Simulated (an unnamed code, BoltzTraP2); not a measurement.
**Band extrema and thermoelectric coefficients of RbHoSe2**

Aim: where do the bands of RbHoSe2 have their extrema, how heavy are electrons and holes, and what Seebeck coefficient follows?

Program: the unnamed code. Level of theory: DFT PBEsol+U, scalar-relativistic, plane waves, PAW. Results are calculated unless marked as measured.

In doubt: a part-filled 4f shell, where there is one, can sit in one of many states, so energies may not be the lowest and differences between runs may mislead; derivatives with an open 4f shell can jump between states, which bears on forces and vibrations.

## (1) Set-up

The structure is trigonal, space group R-3m (No. 166). The conventional cell has a = 4.187 Å, b = 4.187 Å, c = 23.652 Å, α = 90.00°, β = 90.00°, γ = 120.00°. Rb has 6 Se at 3.40 Å nearest. Nearest to Ho lie 6 Se at 2.87 Å. Nearest to Se lie 3 Ho at 2.87 Å and 3 Rb at 3.40 Å. Farther neighbours and most contacts between anions are not listed.

## (2) A first look on a coarse mesh

A cheap first run: it tells metal from semiconductor and sets the mesh and the occupations of what follows.

Contents of input.yaml:

```yaml
crystal:
  lattice:
    - [2.09345, 1.208654, 7.884]
    - [-2.09345, 1.208654, 7.884]
    - [0.0, -2.417308, 7.884]
  atoms:
    - { symbol: Rb, position: [1.0, 0.0, 0.0] }
    - { symbol: Ho, position: [0.5, 0.5, 0.5], spin: 4.0 }
    - { symbol: Se, position: [0.23239, 0.23239, 0.23239] }
    - { symbol: Se, position: [0.76761, 0.76761, 0.76761] }
kpoints:
  mp_grid: { grid: [6, 6, 6] }
hamiltonian:
  xc: pbesol
  hubbard: { sites: [{ species: Ho, l: f, u_eff: 6.0 }] }
scf:
  occupations: { method: gaussian, width: 0.1 }
  lower_state_search: "off"
output:
  forces: true
  stress: true
  eigenvalues: true
  populations: true
magnetization:
  spin_polarized: true
```

On the command line:

```console
> dft run input.yaml --threads 2 --pin off --max-ram 5120MiB --backend cpu --events-out ev --progress --plain --runs-dir out
```

Numbers of over 12 decimals in the logs are rounded to 6 here.

Output:

```text
basis.fft_grid_basis auto: the FFT boxes are laid along the combinations [[1, 0, -1], [0, 1, -1], [0, 0, 1]] of the cell's own vectors, 4.187, 4.187 and 8.246 Å long. The dense box has 30×30×60 points. Along the cell's own vectors, as sized, it would have 60×60×60, 4.00 times as many. Of the 12 symmetry operations that the crystal satisfies within crystal.symmetry.tolerance (time reversal apart; of a slab, those that [...]
Rb: projections on atomic orbitals take those of the free atom [Ar 3d10] 4s2 4p6 5s1, of charge +0.00 (hamiltonian.pseudopotentials.projection_atoms); the dataset's partial waves leave at most 2.5e-6 of an orbital's norm unspanned inside its sphere
Ho: projections on atomic orbitals take those of the free atom [Kr 4d10] 4f11 5s2 5p6 5d0 6s2, of charge +0.00 (hamiltonian.pseudopotentials.projection_atoms); the dataset's partial waves leave at most 4.5e-4 of an orbital's norm unspanned inside its sphere
Se: projections on atomic orbitals take those of the free atom [Ar] 3d10 4s2 4p4, of charge +0.00 (hamiltonian.pseudopotentials.projection_atoms); the dataset's partial waves leave at most 2.3e-6 of an orbital's norm unspanned inside its sphere
Engine: dft, x86_64-unknown-linux-gnu
Pseudopotentials: kind: paw
Pseudopotential: Rb, paw, valence charge 9, recommended cutoff 420 eV (normal), Rb.paw
Pseudopotential: Ho, paw, valence charge 21, recommended cutoff 420 eV (normal), Ho.paw
Pseudopotential: Se, paw, valence charge 16, recommended cutoff 420 eV (normal), Se.paw
Functional definition: PBEsol
  exchange = pbesol_x
  correlation = pbesol_c
Crystal: 4 atoms, lattice volume = 119.691 Å³
Basis set: ecut = 420 eV, 2289 PW (Γ), FFT grids on a1−a3, a2−a3, a3, exchange–correlation on 60×60×120 points (8 copies of the dense FFT grid, shifted against one another)
Bands: 40, of which v1, the nominal top of the filled ones, is band 31 counted from 1 (30 counted from 0)
Symmetry: 12 space group operations
Space group: R-3m (ITA 166), of the structure as read, at distance tolerance 4.9e-5 Å
Magnetic group: BNS 166.97 (UNI 1327), of the structure as read, at distance tolerance 4.9e-5 Å
k-points: 32 of 216
Non-local potential: Rb, projectors of the file, l = 0: 3, l = 1: 2, l = 2: 2
Non-local potential: Ho, projectors of the file, l = 0: 3, l = 1: 2, l = 2: 2, l = 3: 3
Non-local potential: Se, projectors of the file, l = 0: 2, l = 1: 2, l = 2: 3, l = 3: 1
PAW form: soft (Blöchl's): semilocal exchange-correlation on the pseudo side does not see the compensation charge
PAW frozen core: Rb, regenerated for the run's functional, and the local potential with it (the file was generated under x = pbe(κ = 0.804, μ = 0.219515), c = pbe(β = 0.066725))
PAW frozen core: Ho, regenerated for the run's functional, and the local potential with it (the file was generated under x = pbe(κ = 0.804, μ = 0.219515), c = pbe(β = 0.066725))
PAW frozen core: Se, regenerated for the run's functional, and the local potential with it (the file was generated under x = pbe(κ = 0.804, μ = 0.219515), c = pbe(β = 0.066725))
PAW one-centre angular grid: Rb, 110 points (default); XC on 64 Gauss nodes
PAW one-centre angular grid: Ho, 590 points (default); XC on 64 Gauss nodes
PAW one-centre angular grid: Se, 590 points (default); XC on 64 Gauss nodes
Initial density: superposition of atomic densities (chi_scale 0.1, normalization cell, long waves kept (reshape's long-wave potential 0.07 eV rms))
Starting moments: Σ|m| = 4 μB on 1 of 4 sites
Initial wavefunctions: pseudopotential atomic-orbital guess
Functional: x = pbesol(κ = 0.804, μ = 0.123457), c = pbesol(β = 0.046)
SCF iter   1: F=—  HF=-25286.804972 eV  |F-HF|=—  |Δ(HF+E_count)|=         —  Δρ=2.92e-1 (↑8.02e-2 ↓2.92e-1)  dr2=1.91e2  dr2_m=1.38e1  M=0.506 μB ∫|m|=0.512 μB  β_m=0.30  ethr=3.10e-3  ⟨swp⟩=7.2  Hψ=10113  notcnv=0
preconditioner: auto → Kerker (q_TF=auto, 2.445 Å⁻¹)  [metal: Δε(μ)=0.009 eV  Ē_g=9.864 eV  σ=0.100 eV  W_gap=0.05  n_scr=30 (ndim 8)  ℏωp=19.2 eV  f_vac=0.024  D(μ)=4.28/eV (n_scr^D=36)]
spin=Collinear: Kerker preconditioning applied to the charge; magnetization (m = ρ↑ − ρ↓) channel mixes plain (no charge-response kernel on spin).
SCF iter   2: F=—  HF=-25316.997088 eV  |F-HF|=—  |Δ(HF+E_count)|=    3.02e1  Δρ=4.29e-1 (↑4.03e-1 ↓4.29e-1)  dr2=8.01e2  dr2_m=3.89e-1  M=2.833 μB ∫|m|=3.005 μB  β_m=0.30  ethr=3.10e-3  ⟨swp⟩=10.5  Hψ=10754  notcnv=0  defer=200
SCF iter   3: F=—  HF=-25273.111878 eV  |F-HF|=—  |Δ(HF+E_count)|=    4.39e1  Δρ=8.08e-2 (↑8.08e-2 ↓7.90e-2)  dr2=1.64e0  dr2_m=6.73e0  M=3.865 μB ∫|m|=3.871 μB  β_m=1.00  ethr=3.10e-3  ⟨swp⟩=6.1  Hψ=8525  notcnv=0  defer=145
SCF iter   4: F=—  HF=-25273.490219 eV  |F-HF|=—  |Δ(HF+E_count)|=   3.78e-1  Δρ=1.43e-1 (↑2.16e-2 ↓1.43e-1)  dr2=3.59e1  dr2_m=4.52e0  M=2.232 μB ∫|m|=2.251 μB  β_m=0.30  ethr=2.65e-3  ⟨swp⟩=3.4  Hψ=5763  notcnv=0  defer=135
SCF iter   5: F=—  HF=-25275.857873 eV  |F-HF|=—  |Δ(HF+E_count)|=    2.37e0  Δρ=8.89e-2 (↑2.08e-2 ↓8.89e-2)  dr2=6.87e0  dr2_m=2.98e0  M=4.000 μB ∫|m|=4.033 μB  β_m=1.00  ethr=2.65e-3  ⟨swp⟩=5.3  Hψ=5740  notcnv=0  defer=140
SCF iter   6: F=—  HF=-25276.730014 eV  |F-HF|=—  |Δ(HF+E_count)|=   8.72e-1  Δρ=3.67e-2 (↑3.14e-2 ↓3.67e-2)  dr2=5.37e0  dr2_m=9.56e-3  M=4.000 μB ∫|m|=4.088 μB  β_m=1.00  ethr=2.65e-3  ⟨swp⟩=3.0  Hψ=5340  notcnv=0  defer=178
SCF iter   7: F=—  HF=-25278.424061 eV  |F-HF|=—  |Δ(HF+E_count)|=    1.69e0  Δρ=3.36e-2 (↑2.57e-2 ↓3.36e-2)  dr2=3.39e0  dr2_m=8.74e-2  M=4.000 μB ∫|m|=4.104 μB  β_m=0.30  ethr=2.65e-3  ⟨swp⟩=3.9  Hψ=5667  notcnv=0  defer=179
Mixer restart at iter 7: flushing history
spin-set hold released at iteration 7 (site moments contracting): the magnetisation degrees of freedom join the quasi-Newton model from the next iteration; the mixer history was flushed
SCF iter   8: F=—  HF=-25278.684138 eV  |F-HF|=—  |Δ(HF+E_count)|=   2.60e-1  Δρ=2.01e-2 (↑1.24e-2 ↓2.01e-2)  dr2=1.09e0  dr2_m=4.81e-2  M=4.000 μB ∫|m|=4.078 μB  β_m=0.55  ethr=2.65e-3  ⟨swp⟩=4.5  Hψ=5301  notcnv=0  defer=219
SCF iter   9: F=—  HF=-25279.510654 eV  |F-HF|=—  |Δ(HF+E_count)|=   8.27e-1  Δρ=1.06e-2 (↑1.06e-2 ↓1.03e-2)  dr2=5.79e-1  dr2_m=3.96e-3  M=4.000 μB ∫|m|=4.102 μB  β_m=0.50  ethr=1.76e-3  ⟨swp⟩=4.4  Hψ=6159  notcnv=0  defer=182
[...]
SCF iter  22: F=—  HF=-25279.325655 eV  |F-HF|=—  |Δ(HF+E_count)|=   1.77e-3  Δρ=4.40e-4 (↑8.05e-5 ↓4.40e-4)  dr2=2.92e-4  dr2_m=4.72e-5  M=4.000 μB ∫|m|=4.084 μB  β_m=0.37  ethr=2.69e-8  ⟨swp⟩=3.0  Hψ=6070  notcnv=0  defer=271  recentre
SCF iter  23: F=—  HF=-25279.328714 eV  |F-HF|=—  |Δ(HF+E_count)|=   3.06e-3  Δρ=1.41e-4 (↑6.54e-5 ↓1.41e-4)  dr2=8.09e-5  dr2_m=4.20e-6  M=4.000 μB ∫|m|=4.089 μB  β_m=0.96  ethr=2.69e-8  ⟨swp⟩=3.0  Hψ=6022  notcnv=0  defer=271
SCF iter  24: F=—  HF=-25279.328992 eV  |F-HF|=—  |Δ(HF+E_count)|=   2.78e-4  Δρ=1.13e-4 (↑4.30e-5 ↓1.13e-4)  dr2=3.38e-5  dr2_m=2.30e-6  M=4.000 μB ∫|m|=4.087 μB  β_m=0.98  ethr=2.69e-8  ⟨swp⟩=2.4  Hψ=4330  notcnv=0  defer=271
SCF iter  25: F=—  HF=-25279.328892 eV  |F-HF|=—  |Δ(HF+E_count)|=   1.01e-4  Δρ=1.22e-4 (↑4.01e-5 ↓1.22e-4)  dr2=7.93e-6  dr2_m=4.57e-6  M=4.000 μB ∫|m|=4.087 μB  β_m=0.72  ethr=2.69e-8  ⟨swp⟩=2.9  Hψ=4482  notcnv=0  defer=271
SCF iter  26: F=—  HF=-25279.329314 eV  |F-HF|=—  |Δ(HF+E_count)|=   4.23e-4  Δρ=1.48e-5 (↑9.82e-6 ↓1.48e-5)  dr2=5.86e-7  dr2_m=5.78e-8  M=4.000 μB ∫|m|=4.088 μB  β_m=0.86  ethr=1.28e-8  ⟨swp⟩=3.0  Hψ=4899  notcnv=0  defer=271
SCF iter  27: F=—  HF=-25279.329331 eV  |F-HF|=—  |Δ(HF+E_count)|=   1.68e-5  Δρ=1.64e-5 (↑3.14e-6 ↓1.64e-5)  dr2=2.07e-7  dr2_m=7.50e-8  M=4.000 μB ∫|m|=4.088 μB  β_m=0.86  ethr=9.45e-10  ⟨swp⟩=3.0  Hψ=4715  notcnv=0  defer=271
SCF iter  28: F=—  HF=-25279.329340 eV  |F-HF|=—  |Δ(HF+E_count)|=   8.92e-6  Δρ=5.15e-6 (↑1.64e-6 ↓5.15e-6)  dr2=2.25e-8  dr2_m=6.76e-9  M=4.000 μB ∫|m|=4.088 μB  β_m=0.93  ethr=1.61e-10  ⟨swp⟩=14.6  Hψ=16633  notcnv=0
iter 29 met the thresholds in force, and the SCF goes on: an eigenvalue changes by 0.58 meV, over its tolerance of 0.50 meV (output.eigenvalues, Limitations)
SCF iter  29: F=-25279.329340 eV  HF=-25279.329340 eV  |F-HF|=4.95e-10  |Δ(HF+E_count)|=   3.58e-8  Δρ=2.27e-6 (↑1.50e-6 ↓2.27e-6)  dr2=2.63e-8  dr2_m=6.19e-10  M=4.000 μB ∫|m|=4.088 μB  β_m=0.96  ethr=3.63e-11  ⟨swp⟩=5.5  Hψ=10873  notcnv=0
SCF iter  30: F=-25279.329340 eV  HF=-25279.329340 eV  |F-HF|=2.66e-8  |Δ(HF+E_count)|=   2.03e-7  Δρ=1.69e-6 (↑5.82e-7 ↓1.69e-6)  dr2=2.32e-9  dr2_m=7.06e-10  M=4.000 μB ∫|m|=4.088 μB  ethr=3.63e-11  ⟨swp⟩=3.2  Hψ=10467  notcnv=0
SCF 1 converged in 30 iterations: F = -25279.329340 eV  dr2 = 2.32e-9
  greatest PAW one-centre occupation: 1.000 electrons in one spin orbital (limit 2), on the Se atom at site 3 (counted from 0), in its partial waves of l = 2
SCF converged after 30 iterations
an eigenvalue changed by more than its tolerance at an iteration that met the thresholds in force, so the SCF went on 1 time: the last check found none over its tolerance
Magnetization: 4.0000 μB (33.0000 up, 29.0000 down)
Absolute magnetization: 4.0789 μB (∫|ρ↑−ρ↓|, with the PAW one-centre terms)
Spin contamination: 0.0043 ħ² per cell (⟨S²⟩ above its minimum at these occupations)
Per-site moments (μB) at R_I (Å): [(-0.000960816, 1.401504), (3.997577, 1.185520), (-0.014119, 1.185520), (-0.014119, 1.185520)]
Free energy (F): -25279.329340 eV
Harris-Foulkes:  -25279.329340 eV  (|F-HF|=2.66e-8)
Internal energy: -25279.329340 eV  (E = F + TS)
E sigma→0 (E₀):  -25279.329340 eV
Fermi energy:    8.251389 eV
--- Per-component energies (eV) ---
  E_band       = -944.811519
  E_kinetic    = 809.856529
  E_local      = -11247.380508  (includes V_loc(G=0)·N_el)
  E_nonlocal   = -406.242449
  E_hartree    = 5141.091725
  E_xc         = -535.049107
  E_vxc        = -562.866975  (∫ρ·V_xc dr)
  E_hubbard    = 0.215821  (on-site DFT+U / exact-exchange correction)
  E_vhub       = -29.601894  (the Hubbard potential's part of the band-sum identity)
  E_paw        = -13182.978747  (= ΣΔE_a)
  E_vpaw       = 209.240458  (= ΣTr[D̂ρ^β])
  E_aug_tail   = -0.001158  (compensation charges beyond the density's cutoff)
  E_ewald      = -5861.873109
  E_core_change = 3.031662  (= ΣΔE_core)
  E_smearing   = -0.000000  (= −TS)
  E_closure    = -0.000000  (closes the sum)
  Σ components = -25279.329340   (vs F -25279.329340, Δ=0.00e0)
--- Forces (eV/Å), atoms counted from 1 ---
  atom   1  Rb     0.00000000    -0.00000000    -0.00000000
  atom   2  Ho     0.00000000     0.00000000     0.00000000
  atom   3  Se     0.00000000     0.00000000    -0.15308608
  atom   4  Se     0.00000000    -0.00000000     0.15308608
  max |Σ_I F_I| component: 5.55e-17 eV/Å
--- Stress (GPa, compression-positive) ---
       -1.057974       0.000000       0.000000
        0.000000      -1.057974       0.000000
        0.000000       0.000000      -1.003717
  P = ⅓ Tr σ = -1.0399 GPa (-10.399 kbar)
--- Band table (eV; the first three rows and the last of 64) ---
  k-point 0 ↑: bands = [... 27 lower, 4.2174, 5.7548, 5.7548, 7.1516, 7.4880, 7.4880, 10.1104, 10.3514, ... 5 higher]
  k-point 1 ↑: bands = [... 27 lower, 4.5087, 5.4739, 5.8410, 6.3255, 7.1325, 7.1389, 10.0878, 10.6134, ... 5 higher]
  k-point 2 ↑: bands = [... 27 lower, 4.5837, 5.1191, 5.6233, 5.9644, 6.6779, 6.7095, 9.6961, 11.5338, ... 5 higher]
  k-point 31 ↓: bands = [... 27 lower, 7.3403, 7.3403, 9.0872, 9.0989, 9.1274, 9.1274, 10.6851, 10.7499, ... 5 higher]
Occupation matrices written to <dir>
--- Löwdin populations: 4 sites ---
  site symbol       q [e]    m [muB]
     0     Rb      8.2194    -0.0002
     1     Ho     20.6346     3.9950
     2     Se     16.4884    -0.0122
     3     Se     16.4884    -0.0122
  spilling = 0.002729 (of n_electrons = 62.000000)
```

The job ended after 11 s (2 threads of AMD EPYC 9R45, shared host; peak memory 0.74 GiB).

Reading the cycles: dr2 is the Hartree energy of the density residual (eV), the measure of convergence; HF is the Harris–Foulkes estimate of the energy, which meets the free energy F at convergence.

Numbers from this step:

- free energy: -25279.3293 eV
- magnetization: 4.000 μB
- absolute magnetization: 4.079 μB
- site moments: -9.61e-4, 3.998, -0.01412, -0.01412 μB
- pressure: -1.040 GPa
- energy per atom: -6319.8323 eV
- volume per atom: 29.92 Å³
- gap by spin: 1.688, 1.580 eV
- VBM k: 0, 0, 0
- CBM k: 0, 0.3333, -0.3333
- gap on the ground-state mesh: 1.547 eV
- direct gap on the ground-state mesh: 1.599 eV

Site moment by atom:

| atom | site moment (μB) |
| --- | --- |
| Rb1 | 0.00 |
| Ho2 | 4.00 |
| Se3 | -0.01 |
| Se4 | -0.01 |

Force by atom:

| atom | x (eV/Å) | y (eV/Å) | z (eV/Å) | size |
| --- | --- | --- | --- | --- |
| Rb1 | 0.000 | 0.000 | 0.000 | 0.000 |
| Ho2 | 0.000 | 0.000 | 0.000 | 0.000 |
| Se3 | 0.000 | 0.000 | -0.153 | 0.153 |
| Se4 | 0.000 | 0.000 | 0.153 | 0.153 |

The cell starts stretched (-1.0 GPa), and the mesh shows a gap of 1.55 eV.

(Part 1 of 4 ends here.)

[Launcher and loader lines and one remark on files are left out of these logs.]

[Logs are printed without paths, hosts, clocks, repeated set-up lines and the standing remarks that a program may print on its own settings, such as how far it seeks lower states.]

[Hosts, paths, dates, database ids (printed as entryN), source tags and the programs' standing remarks are cut or masked in the printed files.]
